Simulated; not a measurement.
# H_i (bond centre, by O) in HfO2 (P2_1/c): charge-transition levels and formation energies, part 2 of 2

Wanted: the transition levels of a hydrogen interstitial in HfO2 (P2_1/c), from a cell of 24 host atoms with 1 H put in.

Place-levels on PBEsol runs: charge-transition levels and formation energies with image-charge correction and potential alignment at the atomic sites; PAW set soft_1.

So far. Step 3 (place-levels, PBEsol, a 2×2×2 shifted mesh): Under PBEsol the gap is 4.07 eV, (+1/0) 4.21 (outside the gap), (0/−1) 1.83 eV; the steps are inverted, so the lowest state changes at (+1/−1) 3.02 eV. Step 5 (Placing the levels, PBEsol, k-mesh 1x1x1 Gamma): Under PBEsol the gap is 4.07 eV, (+1/0) 4.44 (outside the gap) (with band filling), (0/−1) 1.55 (with band filling) eV; the steps are inverted, so the lowest state changes at (+1/−1) 2.99 eV.

**6. Levels against the band edges, PBEsol, k-mesh 1x1x1 quarter point**

The energy is taken again at one point at (¼, ¼, ¼), on the same structure.

Input file qm1.s1/input.yaml:

```yaml
crystal:
  checkpoint: "../qm1.relax.run"
  host: checkpoint
total_charge: -1
basis:
  ecutwfc: 420
  xc_grid: 2
hamiltonian:
  xc: pbesol
  pseudopotentials: { kind: paw, paw: { folder: soft_1 }, xc_functional: pbe }
kpoints:
  mp_grid: { grid: [1, 1, 1], shift: [0.25, 0.25, 0.25] }
scf:
  occupations: { method: fixed }
  max_iter: 100
output:
  forces: true
  eigenvalues: true
  charged_corrections:
    epsilon: [[5.04, 0.0, 0.14], [0.0, 5.07, 0.0], [0.14, 0.0, 4.75]]
    static_epsilon: [[20.65, 0.0, 1.35], [0.0, 18.84, 0.0], [1.35, 0.0, 15.26]]
    defect_position: [0.959264, 0.197493, 0.44044]
checkpoint:
  read: "../qm1.relax.run"
  write: "../qm1.s1.run"
  compress: false
  write_wavefunctions: false
  write_every: 100000
```

It took 1.8 s on 4 threads of Arm Neoverse V2, shared host; peak memory 0.63 GiB.

Input file levels.s1.yaml:

```yaml
host:
  run: host.s1.run
  levels_from: { run: edges.s1.run }
states: [qm1.s1.run, q0_M1.s1.run, qp1.s1.run]
geometry_from:
  qm1.s1.run: qm1.relax.run
  q0_M1.s1.run: q0_M1.relax.run
  qp1.s1.run: qp1.relax.run
  host.s1.run: host.relax.run
chemical_potentials:
  H:
    energy: -15.609228
    dataset: "<sha256 of the dataset>"
```

The run is started by

```bash
dft place-levels levels.s1.yaml -- --threads 4 --pin off --max-ram 15073MiB
```

Numbers of over 12 decimals in the logs are rounded to 6 here.

The log of the run:

```text
(+1/0) 4.250 eV above the valence edge, in the conduction band; not on the lower envelope
[...]
formation energy of charge +1: -1.875 eV with the Fermi level at the valence edge
formation energy of charge 0: +2.375 eV with the Fermi level at the valence edge
formation energy of charge -1: +4.220 eV with the Fermi level at the valence edge
[...]
[... the lines on each state left out ...]
```

The job ended after 0.15 s (4 threads).

Under PBEsol the gap is 4.07 eV, (+1/0) 4.25 (outside the gap), (0/−1) 1.85 eV; the steps are inverted, so the lowest state changes at (+1/−1) 3.05 eV; the stage before (PBEsol, at other k-points) gave a gap of 4.07 eV and levels within 0.30 eV of these.

**7. Placing the levels, PBEsol, k-mesh 1x1x1 zone corner**

The energy is taken again at a 1×1×1 shifted mesh, on the same structure.

qm1.s2/input.yaml, as its differences from qm1.s1/input.yaml of step 6:

```diff
@@ -11,5 +11,5 @@
 kpoints:
-  mp_grid: { grid: [1, 1, 1], shift: [0.25, 0.25, 0.25] }
+  mp_grid: { grid: [1, 1, 1], shift: [0.5, 0.5, 0.5] }
 scf:
-  occupations: { method: fixed }
+  occupations: { method: fermi_dirac, width: 0.01 }
   max_iter: 100
@@ -24,3 +24,3 @@
   read: "../qm1.relax.run"
-  write: "../qm1.s1.run"
+  write: "../qm1.s2.run"
   compress: false
```

Elapsed: 1.8 s, on 4 threads; peak memory 0.62 GiB; 5.4 s of CPU time.

Input file levels.s2.yaml:

```yaml
host:
  run: host.s2.run
  levels_from: { run: edges.s2.run }
states: [qm1.s2.run, q0_M1.s2.run, qp1.s2.run]
geometry_from:
  qm1.s2.run: qm1.relax.run
  q0_M1.s2.run: q0_M1.relax.run
  qp1.s2.run: qp1.relax.run
  host.s2.run: host.relax.run
chemical_potentials:
  H:
    energy: -15.609228
    dataset: "<sha256 of the dataset>"
```

The run is started by

```bash
dft place-levels levels.s2.yaml -- --threads 4 --pin off --max-ram 15073MiB
```

The log of the run:

```text
[...]
formation energy of charge +1: -1.846 eV with the Fermi level at the valence edge
formation energy of charge 0: +2.190 eV with the Fermi level at the valence edge
formation energy of charge -1: +4.314 eV with the Fermi level at the valence edge
[...]
[... the lines on each state left out ...]
```

The job ended after 0.15 s (4 threads).

Under PBEsol the gap is 4.07 eV, (+1/0) 4.04, (0/−1) 2.12 eV; the steps are inverted, so the lowest state changes at (+1/−1) 3.08 eV; the stage before (PBEsol, at other k-points) gave a gap of 4.07 eV and levels within 0.28 eV of these.

**8. Placing the levels, PBEsol, k-mesh 2x2x2 Gamma**

The energy is taken again at a 2×2×2 Γ-centred mesh, on the same structure.

qm1.s3/input.yaml, as its differences from qm1.s2/input.yaml of step 7:

```diff
@@ -11,3 +11,3 @@
 kpoints:
-  mp_grid: { grid: [1, 1, 1], shift: [0.5, 0.5, 0.5] }
+  mp_grid: { grid: [2, 2, 2] }
 scf:
@@ -24,3 +24,3 @@
   read: "../qm1.relax.run"
-  write: "../qm1.s2.run"
+  write: "../qm1.s3.run"
   compress: false
```

Run time: 7.8 s. Hardware: 4 threads; peak memory 1.4 GiB.

Input file levels.s3.yaml:

```yaml
host:
  run: host.s3.run
  levels_from: { run: edges.s3.run }
states: [qm1.s3.run, q0_M1.s3.run, qp1.s3.run]
geometry_from:
  qm1.s3.run: qm1.relax.run
  q0_M1.s3.run: q0_M1.relax.run
  qp1.s3.run: qp1.relax.run
  host.s3.run: host.relax.run
chemical_potentials:
  H:
    energy: -15.609228
    dataset: "<sha256 of the dataset>"
```

The run is started by

```bash
dft place-levels levels.s3.yaml -- --threads 4 --pin off --max-ram 15073MiB
```

The log of the run:

```text
(+1/0) 4.217 eV above the valence edge, in the conduction band; not on the lower envelope
[...]
formation energy of charge +1: -1.828 eV with the Fermi level at the valence edge
formation energy of charge 0: +2.390 eV with the Fermi level at the valence edge
formation energy of charge -1: +4.221 eV with the Fermi level at the valence edge
[...]
[... the lines on each state left out ...]
```

Elapsed: 0.15 s, on 4 threads.

Under PBEsol the gap is 4.07 eV, (+1/0) 4.22 (outside the gap), (0/−1) 1.83 eV; the steps are inverted, so the lowest state changes at (+1/−1) 3.02 eV; the stage before (PBEsol, at other k-points) gave a gap of 4.07 eV and levels within 0.29 eV of these.

**9. Placing the levels, PBEsol, k-mesh 3x3x3 Gamma**

The energy is taken again at a 3×3×3 Γ-centred mesh, on the same structure.

qm1.s4/input.yaml, as its differences from qm1.s3/input.yaml of step 8:

```diff
@@ -11,3 +11,3 @@
 kpoints:
-  mp_grid: { grid: [2, 2, 2] }
+  mp_grid: { grid: [3, 3, 3] }
 scf:
@@ -24,3 +24,3 @@
   read: "../qm1.relax.run"
-  write: "../qm1.s3.run"
+  write: "../qm1.s4.run"
   compress: false
```

Run time: 31 s. Hardware: 4 threads; peak memory 1.6 GiB; 2 min of CPU time.

Input file levels.s4.yaml:

```yaml
host:
  run: host.s4.run
  levels_from: { run: edges.s4.run }
states: [qm1.s4.run, q0_M1.s4.run, qp1.s4.run]
geometry_from:
  qm1.s4.run: qm1.relax.run
  q0_M1.s4.run: q0_M1.relax.run
  qp1.s4.run: qp1.relax.run
  host.s4.run: host.relax.run
chemical_potentials:
  H:
    energy: -15.609228
    dataset: "<sha256 of the dataset>"
```

The run is started by

```bash
dft place-levels levels.s4.yaml -- --threads 4 --pin off --max-ram 15073MiB
```

The log of the run:

```text
(+1/0) 4.212 eV above the valence edge, in the conduction band; not on the lower envelope
[...]
formation energy of charge +1: -1.830 eV with the Fermi level at the valence edge
formation energy of charge 0: +2.382 eV with the Fermi level at the valence edge
formation energy of charge -1: +4.221 eV with the Fermi level at the valence edge
[...]
[... the lines on each state left out ...]
```

Wall time 0.17 s (4 threads).

Under PBEsol the gap is 4.07 eV, (+1/0) 4.21 (outside the gap), (0/−1) 1.84 eV; the steps are inverted, so the lowest state changes at (+1/−1) 3.03 eV; the stage before (PBEsol, at other k-points) gave a gap of 4.07 eV and levels within 0.01 eV of these.

**10. Side by side**

Levels between neighbouring charges, in eV above each run's own valence top:

```
                            gap (eV)  (+1/0)  (0/−1)  CPU time a state at this stage (restarts are quicker than cold starts)
PBEsol, 2×2×2 shifted mesh      4.07    4.21    1.83                                                                    61 s
        k-mesh 1x1x1 Gamma      4.07    4.44    1.55                                                                   8.7 s
k-mesh 1x1x1 quarter point      4.07    4.25    1.85                                                                   6.9 s
  k-mesh 1x1x1 zone corner      4.07    4.04    2.12                                                                     8 s
        k-mesh 2x2x2 Gamma      4.07    4.22    1.83                                                                    42 s
        k-mesh 3x3x3 Gamma      4.07    4.21    1.84                                                                   3 min
```

Cost of the single points in the series (mean over the states), on Arm Neoverse V2, shared host:

```
                   setting  threads  wall time  peak memory (GiB)  SCF cycles  plane waves
        k-mesh 1x1x1 Gamma        4      2.6 s               0.66           9         5373
k-mesh 1x1x1 quarter point        4      2.1 s               0.82           2         5373
  k-mesh 1x1x1 zone corner        4      2.4 s               0.77           8         5373
        k-mesh 2x2x2 Gamma        4       11 s                1.6           8         5373
        k-mesh 3x3x3 Gamma        4       46 s                1.9           9         5373
```

**11. Outcome**

```yaml
gap_of_the_host: 4.07 eV (PBEsol)
level_plus_1_over_0: 4.21 eV above the valence top, past the conduction bottom, not a change between lowest states
level_0_minus_1: 1.83 eV above the valence top, not a change between lowest states
level_plus_1_minus_1: 3.02 eV above the valence top
lowest_of_the_charges_placed_just_above_the_valence_top_0p02_ev: +1
lowest_of_the_charges_placed_just_below_the_conduction_bottom_0p02_ev: −1
lowest_formation_energy_at_mid_gap_of_the_charges_run_hf_rich: 0.20 eV
lowest_formation_energy_at_mid_gap_of_the_charges_run_o_rich: 0.20 eV
```

**Reading.** Of the charges placed (−1, 0 and +1), the lowest changes at 3.02 eV (+1/−1) above the valence top, in a gap of 4.07 eV. (+1/−1) passes over charge 0, which lies 1.19 eV above the two there; a lower structure or spin state of it, if missed, would change that. Charges above +1 and below −1 were not placed, so these runs say nothing of levels that involve them. States placed: +1 at 0 μB; 0 at 1 μB; −1 at 0 μB. Other spin states or structures, where not listed, weren't placed. Against the last setting (k-mesh 3x3x3 Gamma) the levels differ by up to 0.29 eV at k-mesh 1x1x1 Gamma, 0.04 eV at k-mesh 1x1x1 quarter point, 0.29 eV at k-mesh 1x1x1 zone corner, 0.01 eV at k-mesh 2x2x2 Gamma; coarse members of the series are not the defect's levels. At charge −1, 0 and +1 the atom put in ends up to 2.1 Å from its starting place, so the name tells the start alone and the levels can join different sites. H is taken at its element; compounds, which aren't counted here, bound the chemical potentials and would shift these formation energies. Going from one point at (¼, ¼, ¼) to a 2×2×2 shifted mesh moves the levels that carry no band-filling term by up to 0.04 eV and formation energies against the elements by up to 0.05 eV. The program doubts the alignment of potentials for at least one state, a sign that the cell is small. Limits: the images are only 6.7 Å apart; PBEsol makes the gap too small and tends to spread out bound carriers; where a gas molecule sets a chemical potential or the host's formation energy, its binding is uncorrected; spin–orbit coupling, which can matter with heavy atoms, is left out; force components of up to 0.37 eV/Å remain in a run at the final settings.

[Logs are printed without paths, hosts, clocks, repeated set-up lines and the standing remarks that a program may print on its own settings, such as how far it seeks lower states.]

[Hosts, paths, dates, database ids (printed as entryN), source tags and the programs' standing remarks are cut or masked in the printed files.]

[Where a table of states has a column of steps, it counts the stored structures, which are thinned; the runs took as many ionic steps or more.]

[A defect's name tells the site on which it was built; relaxed atoms can leave that site.]

[For some hosts the program warned that the k-mesh of the response run may be too coarse for force constants and the static dielectric constant; such warnings are not shown here.]
